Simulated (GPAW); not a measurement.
# O K edges of CrClO, LiMnO2 and SnO2

What does the O K edge say about the empty states of the neighbours?

Each spectrum comes from a core-hole supercell calculation (GPAW, LDA (with +U on some cations), full core hole (charged cell), supercells with 5.0 to 6.7 Å between holes, Gaussian full width 0.9 eV up to 4 eV, rising linearly to 3.5 eV at 25 eV). Logs are left out.

## (1) The absorbers

| crystal | absorber's surroundings | own zero (eV) | rising edge (eV) | first and strongest maxima up to 24 eV above its own zero, eV (height) |
| --- | --- | --- | --- | --- |
| CrClO (Pmmn) | 2 Cr at 1.98 Å and 2 Cr at 2.03 Å (4-fold, site symmetry mm2) | 525.8 | 525.7 | 0.5 eV (1.48), 2.5 eV (1.56), 9.3 eV (1.66) and 12.7 eV (1.08) |
| LiMnO2 (C2/m) | 2 Mn at 1.92 Å, 2 Li at 2.09 Å, 1 Li at 2.26 Å and 1 Mn at 2.33 Å (distorted octahedral, site symmetry m) | 525.2 | 525.0 | 0.2 eV (0.94), 2.8 eV (1.24) and 10.0 eV (2.23) |
| SnO2 (Cassiterite, P4_2/mnm) | 3 Sn at 2.05 Å (distorted trigonal planar, site symmetry m2m) | 524.5 | 527.0 | 3.6 eV (2.88) and 9.3 eV (2.60) |

The rising edge is the photon energy at which the scaled intensity first reaches 0.6 (total-energy differences plus the lowest empty eigenvalue of the charged cell, less 8.8 eV, the free-atom term for the hole's spin; none where the hole was spin-polarised); it carries a common error. In the free atom LDA prices this hole about 4 eV below PBE, which is itself good to a few eV.

## (2) The spectra

Energy from 524.5 eV, the lowest zero; each curve has a mean of 1 over its first 20 eV:

| E (eV) | CrClO | LiMnO2 | SnO2 |
| --- | --- | --- | --- |
| -2.00 | 0.00 | 0.00 | 0.00 |
| -1.25 | 0.00 | 0.00 | 0.00 |
| -0.50 | 0.00 | 0.00 | 0.00 |
| 0.25 | 0.00 | 0.30 | 0.01 |
| 1.00 | 0.36 | 0.89 | 0.06 |
| 1.75 | 1.47 | 0.44 | 0.22 |
| 2.50 | 1.11 | 1.01 | 0.70 |
| 3.25 | 1.21 | 1.22 | 2.50 |
| 4.00 | 1.49 | 0.84 | 2.15 |
| 4.75 | 0.94 | 0.15 | 0.92 |
| 5.50 | 0.15 | 0.15 | 0.81 |
| 6.25 | 0.20 | 0.74 | 0.99 |
| 7.00 | 0.59 | 1.67 | 1.64 |
| 7.75 | 1.14 | 2.02 | 1.88 |
| 8.50 | 1.35 | 2.03 | 2.16 |
| 9.25 | 1.38 | 2.02 | 2.59 |
| 10.00 | 1.55 | 2.11 | 2.25 |
| 10.75 | 1.65 | 2.23 | 1.63 |
| 11.50 | 1.43 | 1.90 | 0.98 |
| 12.25 | 1.17 | 1.34 | 0.50 |
| 13.00 | 1.04 | 0.92 | 0.35 |
| 13.75 | 1.07 | 0.71 | 0.31 |
| 14.50 | 1.04 | 0.62 | 0.29 |
| 15.25 | 0.86 | 0.58 | 0.32 |
| 16.00 | 0.70 | 0.52 | 0.40 |
| 16.75 | 0.68 | 0.47 | 0.49 |
| 17.50 | 0.72 | 0.46 | 0.58 |
| 18.25 | 0.77 | 0.48 | 0.64 |
| 19.00 | 0.81 | 0.48 | 0.66 |
| 19.75 | 0.83 | 0.44 | 0.66 |
| 20.50 | 0.83 | 0.39 | 0.66 |
| 21.25 | 0.81 | 0.38 | 0.70 |
| 22.00 | 0.75 | 0.41 | 0.76 |
| 22.75 | 0.67 | 0.48 | 0.82 |
| 23.50 | 0.59 | 0.56 | 0.87 |
| 24.25 | 0.53 | 0.63 | 0.92 |
| 25.00 | 0.51 | 0.68 | 0.98 |
| 25.75 | 0.52 | 0.72 | 1.02 |
| 26.50 | 0.54 | 0.79 | 1.04 |
| 27.25 | 0.56 | 0.91 | 1.01 |
| 28.00 | 0.58 | 1.08 | 0.98 |
| 28.75 | 0.59 | 1.24 | 0.98 |
| 29.50 | 0.60 | 1.34 | 1.04 |
| 30.25 | 0.62 | 1.36 | 1.17 |
| 31.00 | 0.67 | 1.29 | 1.29 |
| 31.75 | 0.74 | 1.19 | 1.34 |

## (3) Reading

After the best relative shift (up to 4 eV allowed) the most alike pair, LiMnO2 (C2/m) and CrClO (Pmmn), differs by 35 % r.m.s., the least alike, SnO2 (Cassiterite, P4_2/mnm) and CrClO (Pmmn), by 49 %. Between 0 and 20 eV on the axis shown, these two part most near 3.4 eV, where SnO2 (Cassiterite, P4_2/mnm) is higher by 1.4. The rising edges span 2.0 eV, lowest for LiMnO2 (C2/m). For CrClO (Pmmn): a K edge sees empty p states; the first features are O p mixed into the empty d states of the Cr neighbours, and the broad ones above probably into the cations' higher empty bands. For LiMnO2 (C2/m): a K edge sees empty p states; the first features are O p mixed into the empty d states of the Mn neighbours, and the broad ones above probably into the cations' higher empty bands. For SnO2 (Cassiterite, P4_2/mnm): a K edge sees empty p states on the absorber.

The hole lies in one spin channel, while the script sums the empty states of both and takes the lower zero; where the two channels are split, this blurs and shifts the curve. The spins start antiferromagnetically in a simple order, which needn't be the measured one; gap and edge can depend on it. Lifetime broadening is put in by hand, and intensities beyond about 20 eV depend on it. Meshes are coarse enough for small ripples in CrClO (Pmmn), LiMnO2 (C2/m) and SnO2 (Cassiterite, P4_2/mnm). Some cells keep the holes under 6.5 Å apart, so shapes are probably not fully converged. The structures are entries of the Crystallography Open Database and the Materials Project (computed), used as given.

Measured cost of this study's runs, whether or not they are used above (GPAW, cutoff 500 eV), on shared hosts:

| run | level | formula | atoms | k-mesh | spectrum's k-mesh | empty bands | core hole | hardware | wall time |
| --- | --- | --- | --- | --- | --- | --- | --- | --- | --- |
| SCF | LDA | SnO2 | 6 | 5×5×8 | – | – | – | 4 MPI ranks of Arm Neoverse V2 | 13 s |
| SCF | LDA | SnO2 | 24 | 3×3×3 | – | – | – | 4 MPI ranks of Arm Neoverse V2 | 1.9 min |
| core-level spectrum | LDA | SnO2 | 24 | 3×3×3 | 4×4×4 | 173 | FCH | 4 MPI ranks of Arm Neoverse V2 | 9.7 min |
| SCF | LDA+U, spin-polarised | LiMnO2 | 8 | 5×9×9 | – | – | – | 4 MPI ranks of Arm Neoverse V1 | 2.6 min |
| SCF | LDA+U, spin-polarised | LiMnO2 | 32 | 3×2×2 | – | – | – | 4 MPI ranks of Arm Neoverse V1 | 3.7 min |
| core-level spectrum | LDA+U, spin-polarised | LiMnO2 | 32 | 3×2×2 | 3×3×3 | 217 | FCH | 4 MPI ranks of Arm Neoverse V1 | 16 min |
| SCF | LDA+U, spin-polarised | CrClO | 6 | 6×5×3 | – | – | – | 4 MPI ranks of Intel Xeon Platinum 8488C (Sapphire Rapids) | 27 s |
| SCF | LDA+U, spin-polarised | CrClO | 12 | 3×3×3 | – | – | – | 4 MPI ranks of Intel Xeon Platinum 8488C (Sapphire Rapids) | 1.8 min |
| core-level spectrum | LDA+U, spin-polarised | CrClO | 12 | 3×3×3 | 3×3×3 | 139 | FCH | 4 MPI ranks of Intel Xeon Platinum 8488C (Sapphire Rapids) | 3.6 min |

[Hosts, paths, dates, database ids (printed as entryN), source tags and the programs' standing remarks are cut or masked in the printed files.]
